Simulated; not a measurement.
# Li2ZrN2 (model structure): what the settings do to the optical spectrum

Aim: to see which settings the spectrum of Li2ZrN2 (model structure) depends on, and what each costs. The cell was made here by substitution or stacking, whether or not such a phase is known.

Calculated with an electronic-structure code; DFT, PBE, plane-wave PAW, default files, scalar-relativistic, independent-particle optical response without local fields.

### Step 1. Starting point

The cell holds 5 atoms: 1 Zr, 2 N and 2 Li. Its edges and angles: a = 5.202 Å, b = 3.003 Å, c = 33.125 Å, α = 90.0°, β = 90.0°, γ = 150.0°. All Na replaced by Li in a single layer of Na2ZrN2. Vacuum lies along c. The height across the vacuum is the one that the program set for its solve, not the one typed.

### Step 2. Relaxation

The structure was built or cut out here, so it is relaxed before any spectrum is computed.

This step: DFT, PBE, plane-wave PAW, default files, scalar-relativistic, relaxation.

input.yaml

```yaml
crystal:
  lattice:
    - [5.20213125, 0.0, 0.0]
    - [-2.60106563, 1.50172594, 0.0]
    - [0.0, 0.0, 21.21167736]
  atoms:
    - { symbol: Zr, position: [0.0, 0.0, 0.5] }
    - { symbol: "N", position: [0.66666667, 0.0, 0.54923224] }
    - { symbol: "N", position: [0.33333333, 0.0, 0.45076776] }
    - { symbol: Li, position: [0.33333333, 0.0, 0.60990181] }
    - { symbol: Li, position: [0.66666667, 0.0, 0.39009819] }
  periodic: [true, true, false]
kpoints:
  mp_grid: { grid: [17, 17, 1] }
scf:
  occupations: { method: fermi_dirac, width: 0.05 }
hamiltonian:
  xc: pbe
  pseudopotentials: { kind: paw }
output:
  forces: true
  stress: true
relax:
  f_tol: 0.02
  max_steps: 50
  cell: {}
```

Started as:

```console
$ dft run input.yaml --threads 4 --pin off --max-ram 8192MiB --backend cpu --events-out ev --progress --plain --runs-dir out
```

Numbers of over 12 decimals in the logs are rounded to 6 here.

The program printed:

```text
[...]
cell:  # Å, volume = 302.0720 Å³
    - [5.620486, 9.356710135242033e-9, 0]
    - [-2.810243, 1.622494, 0]
    - [0, 0, 33.124807]
  atoms:
    - { symbol: Zr, position: [0, 0, 0.320178] }
    - { symbol: N, position: [0.666667, -4.575265835386967e-18, 0.357309] }
    - { symbol: N, position: [0.333333, 4.575264594616048e-18, 0.283047] }
    - { symbol: Li, position: [0.333333, 5.88600010401655e-18, 0.383344] }
    - { symbol: Li, position: [0.666667, -5.886002999148694e-18, 0.257012] }
[key lines of the parts left out:]
SCF converged after 6 iterations
Free energy (F): -5366.413041 eV
Fermi energy:    -1.817502 eV
P = ½ c Tr σ = 0.0042 N/m
```

Elapsed: 23 s, on 4 threads of Intel Xeon Platinum 8375C at 2.90GHz (Ice Lake), shared host; peak memory 0.97 GiB; 84 s of CPU time.

With the open boundary the program solves in a cell lengthened to 33.1 Å along the normal; volumes below are of that cell.

Relaxation path:

```tsv
step	energy less that of the first step (eV)	largest force component (eV/Å)	volume (Å³)
1	0.0000	6.1994	258.78
2	-2.3127	1.4517	284.59
3	-2.5636	0.4606	298.61
4	-2.5934	0.0652	297.76
5	-2.5954	0.0391	300.37
6	-2.5956	0.0134	300.31
7*	-2.6385	0.0176	300.31
8	-2.6390	0.0016	301.93
9	-2.6390	0.0005	302.07
10*	-2.6396	0.0004	302.07
```

Relaxation steps marked * repeat the geometry before them on a plane-wave basis chosen anew for their cell, so energy and pressure can jump there.

Forces are held to the 12 operations that the run works with; a distortion that breaks them can't arise in this run.

```tsv
cell as run	before	after	change
a (Å)	5.202	5.620	+8.0 %
b (Å)	3.003	3.245	+8.0 %
```

The atoms that moved most (Å, along periodic axes as changes of fractional coordinates times the final cell, across vacuum about the mean position):

```tsv
atom	dx	dy	dz	length
Li5	0.000	0.000	0.239	0.239
Li4	0.000	0.000	-0.239	0.239
N2	0.000	0.000	0.186	0.186
N3	0.000	0.000	-0.186	0.186
```

Final coordinates:

```xyz
5
Lattice="5.6205 0.0000 0.0000 -2.8102 1.6225 0.0000 0.0000 0.0000 33.1248" Properties=species:S:1:pos:R:3
Zr    0.0000    0.0000   10.6058
N     3.7470    0.0000   11.8358
N     1.8735    0.0000    9.3759
Li    1.8735    0.0000   12.6982
Li    3.7470    0.0000    8.5135
```

The relaxation ends with a largest force component of 4.3e-4 eV/Å.

### Step 3. Spectrum

With the density converged, the vertical transitions are summed over the zone.

This step: DFT, PBE, plane-wave PAW, default files, scalar-relativistic, independent-particle optical response without local fields.

input.yaml

```yaml
crystal:
  lattice:
    - [5.6204857503, 9.4e-09, 0.0]
    - [-2.8102428778, 1.6224944758, 0.0]
    - [0.0, 0.0, 19.18]
  atoms:
    - { symbol: Zr, position: [0.0, 0.0, 0.5] }
    - { symbol: "N", position: [0.6666666667, 0.0, 0.5641271231] }
    - { symbol: "N", position: [0.3333333333, 0.0, 0.4358728769] }
    - { symbol: Li, position: [0.3333333333, 0.0, 0.6090903812] }
    - { symbol: Li, position: [0.6666666667, 0.0, 0.3909096188] }
kpoints:
  mp_grid: { grid: [16, 16, 1] }
scf:
  occupations: { method: fixed }
hamiltonian:
  xc: pbe
  pseudopotentials: { kind: paw }
output:
  optics:
    e_range: [0, 10]
    de: 0.05
    sigma: 0.1
    nscf_kmesh: { grid: [24, 24, 1] }
    bands: { spectra_wanted_up_to: 10 }
```

The program printed:

```text
[...]
Crystal: 5 atoms, lattice volume = 174.906 Å³
Basis set: ecut = 420 eV, 3473 PW (Γ)
Bands: 19, of which v1, the nominal top of the filled ones, is band 14 counted from 1 (13 counted from 0)
[...]
k-points: 30 of 256
[...]
SCF 1 converged in 10 iterations: F = -5366.413102 eV  dr2 = 3.46e-13
[...]
SCF converged after 10 iterations
Free energy (F): -5366.413102 eV
[...]
Fermi energy:    1.174695 eV
[...]
(head of the table of spectra)
# eps_inf(xx yy zz) = 3.507178 3.507178 3.337045
# eps_inf_bands = all
# eps_inf_summed_bands(xx yy zz) = 3.444014 3.444014 3.251533
# eps_inf_completed(xx yy zz) = 3.507178 3.507178 3.337045
# k_sum = mesh_cells
# eps2_relative_error = 0.0008
# eps_inf_relative_error = 0.0041
# f_sum_n_eff(xx yy zz) = 16.259256 16.259256 15.088533 of n_electrons = 28.000000
# f_sum_n_eff_momentum_only(xx yy zz) = 16.152837 16.152837 15.166171
# n_bands = 41
# n_bands_set_by = photon_energy
# valid_up_to_ev = 14.439257
# evaluated_top_ev = 67.050000
# all_electron_strengths = true
# band_completion = completed
# lanczos_steps = 13
# wanted_up_to_ev = 10.000000
# change_inside_cells = 0.0026 (estimated)
```

Run time: 19 s. Hardware: 4 threads; peak memory 1.3 GiB.

Numbers from this step:

- static polarisability along x: 3.827 Å
- onset (0.5 % absorbance, or the direct gap if higher): 2.285 eV
- strongest absorbance peak: 7.690 eV
- peak absorbance: 22.28 %
- least direct gap on the mesh: 0.9173 eV
- bands summed: 41
- spectra valid up to: 14.44 eV
- program's estimate of the k-sum error in Im epsilon: 0.08 %
- electrons in the f-sum: 16.26

The absorbance of the free sheet, E ∥ x or y has structure finer than the step of the table below, so its rows give means over 0.25 eV, whole bins alone (the curve runs from 0 to 10 eV). Peaks (eV: height): 2.750: 15.7, 7.700: 22.3, 8.650: 17.8, 9.500: 12.9.

Absorbance of the free sheet, E ∥ x or y against photon energy; means over each step:

photon energy (eV), absorbance of the free sheet, E ∥ x or y (%) and a bar:
```
     0.50        0.0 
     0.75        0.0 
     1.00        0.0 
     1.25        0.0 
     1.50        0.0 
     1.75        0.1 
     2.00        0.2 
     2.25        0.6 #
     2.50        7.0 ##########
     2.75       14.1 ####################
     3.00        9.7 #############
     3.25        9.9 ##############
     3.50        9.2 #############
     3.75        7.2 ##########
     4.00        6.3 #########
     4.25        5.7 ########
     4.50        5.3 #######
     4.75        5.8 ########
     5.00        6.2 #########
     5.25        8.2 ###########
     5.50        7.8 ###########
     5.75        7.3 ##########
     6.00        8.7 ############
     6.25        9.0 ############
     6.50        7.6 ###########
     6.75        7.4 ##########
     7.00       10.6 ###############
     7.25       14.5 ####################
     7.50       17.8 #########################
     7.75       21.7 ##############################
     8.00       18.2 #########################
     8.25       13.6 ###################
     8.50       15.6 ######################
     8.75       15.9 ######################
     9.00       11.1 ###############
     9.25       10.0 ##############
     9.50       12.1 #################
     9.75        8.5 ############
```

### Step 4. Settings drawn wide

Against step 3, at the same geometry, the k-mesh, the functional and the cutoff change.

A run with unusual but legal settings.

This step: DFT, r2SCAN, plane-wave PAW, default files, scalar-relativistic, independent-particle optical response without local fields.

Edit input.yaml of step 3 so:

```diff
@@ -12,3 +12,3 @@
 kpoints:
-  mp_grid: { grid: [16, 16, 1] }
+  mp_grid: { grid: [5, 5, 1] }
 scf:
@@ -16,3 +16,3 @@
 hamiltonian:
-  xc: pbe
+  xc: r2scan
   pseudopotentials: { kind: paw }
```

The program printed:

```text
Warning: the atoms were moved onto the symmetric positions of the space group found under crystal.symmetry.tolerance 1.0e-5 (fractional; no operation is sought that the atoms, as they stand in a round, miss by more than twice it, and no atom is moved by as much as it), and the run uses the moved positions. Before a round's move an operation carried an atom to 3.24e-10 Å from where it should land, the largest such dis [...]
[...]
Crystal: 5 atoms, lattice volume = 174.906 Å³
Basis set: ecut = 500 eV, 4371 PW (Γ), exchange–correlation on 180×96×576 points (64 copies of the dense FFT grid, shifted against one another)
Bands: 19, of which v1, the nominal top of the filled ones, is band 14 counted from 1 (13 counted from 0)
Symmetry: 12 space group operations
[...]
k-points: 5 of 25
[...]
SCF iter   1: F=—  HF=-5380.745868 eV  |F-HF|=—  |Δ(HF+E_count)|=         —  Δρ=6.84e-3  dr2=1.30e-1  dr2_τ=2.18e-1  ethr=1.77e-3  ⟨swp⟩=4.8  Hψ=397  notcnv=0  defer=14
[...]
SCF iter  10: F=-5380.859925 eV  HF=-5380.859925 eV  |F-HF|=9.09e-12  |Δ(HF+E_count)|=  6.73e-11  Δρ=5.25e-8  dr2=4.04e-12  dr2_τ=4.00e-13  ethr=1.00e-12  ⟨swp⟩=11.2  Hψ=502  notcnv=0
SCF 1 converged in 10 iterations: F = -5380.859925 eV  dr2 = 4.04e-12
[...]
NSCF: frozen V_eff on 61 k-points
[...]
output.optics: what the bands over the 40 summed would add to eps1, eps2 and the energy-loss function is held between a lower and an upper bound (12 Lanczos steps). eps1, eps2 and their loss function (loss_summed_bands) are given on every row as the summed bands alone make them. Along an axis, on a row where the two bounds hold the loss function to about 1 % of the greater of itself and 0.5 % of |1/eps|, its cell (loss_completed) is given, with the completed eps1 and eps2 that it is formed of (a cell that is left empty reads nan in the table and null in the record). The two bounds hold it so along every axis on all 201 rows up to 10.000 eV. [rest of the remark cut]
SCF converged after 10 iterations
Free energy (F): -5380.859925 eV
[...]
Internal energy: -5380.859925 eV  (E = F + TS)
E sigma→0 (E₀):  -5380.859925 eV
Fermi energy:    1.063694 eV
[...]
--- Band table (eV; the first three rows and the last of 5) ---
  k-point 0: bands = [... 10 lower, -1.6295, -0.3576, 1.0637, 1.0637, 2.2729, 2.7635, 3.6885, 4.4818, ... 1 higher]
  k-point 1: bands = [... 10 lower, -1.4271, -0.9537, -0.9282, 0.4132, 4.0625, 4.4935, 4.8892, 5.3551, ... 1 higher]
  k-point 2: bands = [... 10 lower, -1.3419, -1.0207, -0.8765, -0.0662, 4.3415, 6.1249, 6.1867, 7.1727, ... 1 higher]
  k-point 4: bands = [... 10 lower, -1.4620, -1.2265, 0.2085, 0.2470, 3.3022, 5.1844, 5.3025, 6.6505, ... 1 higher]
```

Elapsed: 49 s, on 4 threads; peak memory 1.9 GiB.

The run finished with changed settings (hamiltonian.xc = "r2scan" and kpoints.mp_grid.grid = [5, 5, 1]); it serves as a test.

The static polarisability goes from 3.83 to 3.21 Å, the least direct gap goes from 0.917 to 1.21 eV, the onset goes from 2.28 to 2.61 eV and the strongest peak goes from 7.69 to 8.16 eV, at 2.6 times the base run's time.

The absorbance of the free sheet has structure finer than the step of the table below, so its rows give means over 0.25 eV, whole bins alone (the curve runs from 0 to 10 eV). Peaks (eV: height): sound run 2.750: 15.7, 7.700: 22.3, 8.650: 17.8, 9.500: 12.9; this run 3.100: 14.7, 8.150: 22.2, 9.150: 18.4.

The runs together. The absorbance of the free sheet by photon energy; means over each step:

```tsv
photon energy (eV)	sound run (%)	this run (%)
0.50	0	0
0.75	0.00266	0
1.00	0.0324	8.0e-4
1.25	0.0291	0.0225
1.50	0.0452	0.0263
1.75	0.0990	0.0349
2.00	0.175	0.0776
2.25	0.582	0.136
2.50	6.97	0.294
2.75	14.1	3.25
3.00	9.70	11.2
3.25	9.93	11.4
3.50	9.15	9.65
3.75	7.16	9.63
4.00	6.32	8.19
4.25	5.71	6.44
4.50	5.28	5.90
4.75	5.83	5.10
5.00	6.22	5.26
5.25	8.18	5.76
5.50	7.75	6.52
5.75	7.27	7.87
6.00	8.65	7.46
6.25	8.98	7.48
6.50	7.61	8.75
6.75	7.42	8.91
7.00	10.6	7.39
7.25	14.5	7.53
7.50	17.8	11.9
7.75	21.7	13.9
8.00	18.2	18.1
8.25	13.6	21.8
8.50	15.6	18.3
8.75	15.9	13.5
9.00	11.1	15.5
9.25	10.00	16.1
9.50	12.1	11.2
9.75	8.49	9.84
```

### Step 5. Scissors of 1 eV

The gap is opened by hand; the transitions move up and the static response falls.

This step: DFT, PBE, plane-wave PAW, default files, scalar-relativistic, independent-particle optical response without local fields.

Edit input.yaml of step 4 so:

```diff
@@ -12,3 +12,3 @@
 kpoints:
-  mp_grid: { grid: [5, 5, 1] }
+  mp_grid: { grid: [16, 16, 1] }
 scf:
@@ -16,3 +16,3 @@
 hamiltonian:
-  xc: r2scan
+  xc: pbe
   pseudopotentials: { kind: paw }
@@ -23,2 +23,3 @@
     sigma: 0.1
+    scissors: 1.0
     nscf_kmesh: { grid: [24, 24, 1] }
```

The program printed:

```text
[...]
Crystal: 5 atoms, lattice volume = 174.906 Å³
Basis set: ecut = 420 eV, 3473 PW (Γ)
Bands: 19, of which v1, the nominal top of the filled ones, is band 14 counted from 1 (13 counted from 0)
[...]
k-points: 30 of 256
[...]
SCF 1 converged in 10 iterations: F = -5366.413102 eV  dr2 = 3.46e-13
[...]
SCF converged after 10 iterations
Free energy (F): -5366.413102 eV
[...]
Fermi energy:    1.174695 eV
[...]
(head of the table of spectra)
# eps_inf(xx yy zz) = 3.040186 3.040186 2.878255
# eps_inf_bands = all
# eps_inf_summed_bands(xx yy zz) = 2.954562 2.954562 2.774861
# eps_inf_completed(xx yy zz) = 3.040186 3.040186 2.878255
# k_sum = mesh_cells
# eps2_relative_error = 0.0008
# eps_inf_relative_error = 0.0047
# f_sum_n_eff(xx yy zz) = 15.103239 15.103239 14.069540 of n_electrons = 28.000000
# f_sum_n_eff_momentum_only(xx yy zz) = 15.153952 15.153952 14.306252
# n_bands = 37
# n_bands_set_by = photon_energy
# valid_up_to_ev = 13.869125
# evaluated_top_ev = 66.550000
# all_electron_strengths = true
# band_completion = completed
# lanczos_steps = 11
# wanted_up_to_ev = 10.000000
# change_inside_cells = 0.0015 (estimated)
```

Run time: 18 s. Hardware: 4 threads; peak memory 1.3 GiB.

Read-outs, printed or worked out from the files:

| Item | Value |
| --- | --- |
| static polarisability along x | 3.114 Å |
| onset (0.5 % absorbance, or the direct gap if higher) | 3.236 eV |
| strongest absorbance peak | 8.689 eV |
| peak absorbance | 24.36 % |
| least direct gap on the mesh | 1.917 eV |
| bands summed | 37 |
| spectra valid up to | 13.87 eV |
| electrons in the f-sum | 15.10 |

The absorbance of the free sheet has structure finer than the step of the table below, so its rows give means over 0.5 eV, whole bins alone (the curve runs from 0 to 10 eV). Peaks (eV: height): base run 2.75: 15.7, 7.70: 22.3, 8.65: 17.8, 9.50: 12.9; scissors of 1 eV 3.75: 20.1, 8.70: 24.3, 9.65: 19.4.

The runs together. The absorbance of the free sheet by photon energy; means over each step:

```tsv
photon energy (eV)	base run (%)	scissors of 1 eV (%)
0.5	2.4e-5	0
1.0	0.0254	0
1.5	0.0502	5.6e-5
2.0	0.188	0.0495
2.5	7.30	0.0825
3.0	10.8	0.280
3.5	8.95	9.62
4.0	6.33	13.9
4.5	5.44	11.2
5.0	6.51	7.79
5.5	7.79	6.56
6.0	8.47	7.70
6.5	7.90	9.07
7.0	10.8	9.73
7.5	18.0	9.01
8.0	17.8	12.1
8.5	15.5	19.8
9.0	11.5	19.6
9.5	11.0	17.0
```

The static polarisability goes from 3.83 to 3.11 Å, the least direct gap goes from 0.917 to 1.92 eV, the onset goes from 2.28 to 3.24 eV and the strongest peak goes from 7.69 to 8.69 eV, at about the same cost.

### Step 6. Spin-orbit coupling

Spin-orbit coupling splits p, d and f bands, most on heavy atoms, and doubles the states to solve for.

This step: DFT, PBE, plane-wave PAW, default files, with spin-orbit coupling, independent-particle optical response without local fields.

Edit input.yaml of step 5 so:

```diff
@@ -17,3 +17,6 @@
   xc: pbe
-  pseudopotentials: { kind: paw }
+  pseudopotentials: { kind: paw_fr }
+magnetization:
+  noncollinear: true
+  spin_orbit: true
 output:
@@ -23,3 +26,2 @@
     sigma: 0.1
-    scissors: 1.0
     nscf_kmesh: { grid: [24, 24, 1] }
```

The program printed:

```text
[...]
Crystal: 5 atoms, lattice volume = 174.906 Å³
Basis set: ecut = 420 eV, 3473 PW (Γ)
Bands: 38, of which v1, the nominal top of the filled ones, is band 28 counted from 1 (27 counted from 0)
[...]
k-points: 30 of 256
[...]
SCF 1 converged in 12 iterations: F = -5367.267758 eV  dr2 = 6.60e-12
[...]
SCF converged after 12 iterations
Magnetization: |M| = 0.0000 μB,  M = (+0.0000, +0.0000, +0.0000) μB
[...]
Free energy (F): -5367.267758 eV
[...]
Fermi energy:    1.190035 eV
[...]
(head of the table of spectra)
# eps_inf(xx yy zz) = 3.506728 3.506728 3.336876
# eps_inf_bands = all
# eps_inf_summed_bands(xx yy zz) = 3.437193 3.437193 3.245812
# eps_inf_completed(xx yy zz) = 3.506728 3.506728 3.336876
# k_sum = mesh_cells
# eps2_relative_error = 0.0007
# eps_inf_relative_error = 0.0042
# f_sum_n_eff(xx yy zz) = 15.970040 15.970040 14.822469 of n_electrons = 28.000000
# f_sum_n_eff_momentum_only(xx yy zz) = 15.905654 15.905654 14.948600
# n_bands = 80
# n_bands_set_by = photon_energy
# valid_up_to_ev = 14.074899
# evaluated_top_ev = 66.950000
# all_electron_strengths = true
# band_completion = completed
# lanczos_steps = 14
# wanted_up_to_ev = 10.000000
# change_inside_cells = 0.0030 (estimated)
```

Wall time 2.5 min (4 threads); peak memory 2.5 GiB.

Read-outs, printed or worked out from the files:

```
static polarisability along x                         : 3.826 Å
onset (0.5 % absorbance, or the direct gap if higher) : 2.283 eV
strongest absorbance peak                             : 7.694 eV
peak absorbance                                       : 22.22 %
least direct gap on the mesh                          : 0.9020 eV
bands summed                                          : 80
spectra valid up to                                   : 14.07 eV
program's estimate of the k-sum error in Im epsilon   : 0.07 %
electrons in the f-sum                                : 15.97
```

The absorbance of the free sheet has structure finer than the step of the table below, so its rows give means over 0.25 eV, whole bins alone (the curve runs from 0 to 10 eV). Peaks (eV: height): base run 2.750: 15.7, 7.700: 22.3, 8.650: 17.8, 9.500: 12.9; spin-orbit coupling 2.750: 15.4, 7.700: 22.2, 8.650: 17.6, 9.500: 12.9.

The runs together. The absorbance of the free sheet by photon energy; means over each step:

```tsv
photon energy (eV)	base run (%)	spin-orbit coupling (%)
0.50	0	0
0.75	0.00266	0.00278
1.00	0.0324	0.0325
1.25	0.0291	0.0293
1.50	0.0452	0.0454
1.75	0.0990	0.0991
2.00	0.175	0.175
2.25	0.582	0.592
2.50	6.97	7.09
2.75	14.1	14.0
3.00	9.70	9.72
3.25	9.93	9.94
3.50	9.15	9.14
3.75	7.16	7.17
4.00	6.32	6.32
4.25	5.71	5.71
4.50	5.28	5.29
4.75	5.83	5.84
5.00	6.22	6.22
5.25	8.18	8.17
5.50	7.75	7.76
5.75	7.27	7.26
6.00	8.65	8.65
6.25	8.98	8.94
6.50	7.61	7.63
6.75	7.42	7.44
7.00	10.6	10.5
7.25	14.5	14.4
7.50	17.8	17.7
7.75	21.7	21.6
8.00	18.2	18.2
8.25	13.6	13.6
8.50	15.6	15.6
8.75	15.9	15.9
9.00	11.1	11.2
9.25	10.00	10.0
9.50	12.1	12.1
9.75	8.49	8.52
```

The static polarisability stays at 3.83 Å, the least direct gap goes from 0.917 to 0.902 eV, the onset stays at 2.28 eV and the strongest peak stays at 7.69 eV, at 7.8 times the base run's time.

(Part 1 of 2 ends here.)

[Logs are printed without paths, hosts, clocks, repeated set-up lines and the standing remarks that a program may print on its own settings, such as how far it seeks lower states.]

[Hosts, paths, dates, database ids (printed as entryN), source tags and the programs' standing remarks are cut or masked in the printed files.]
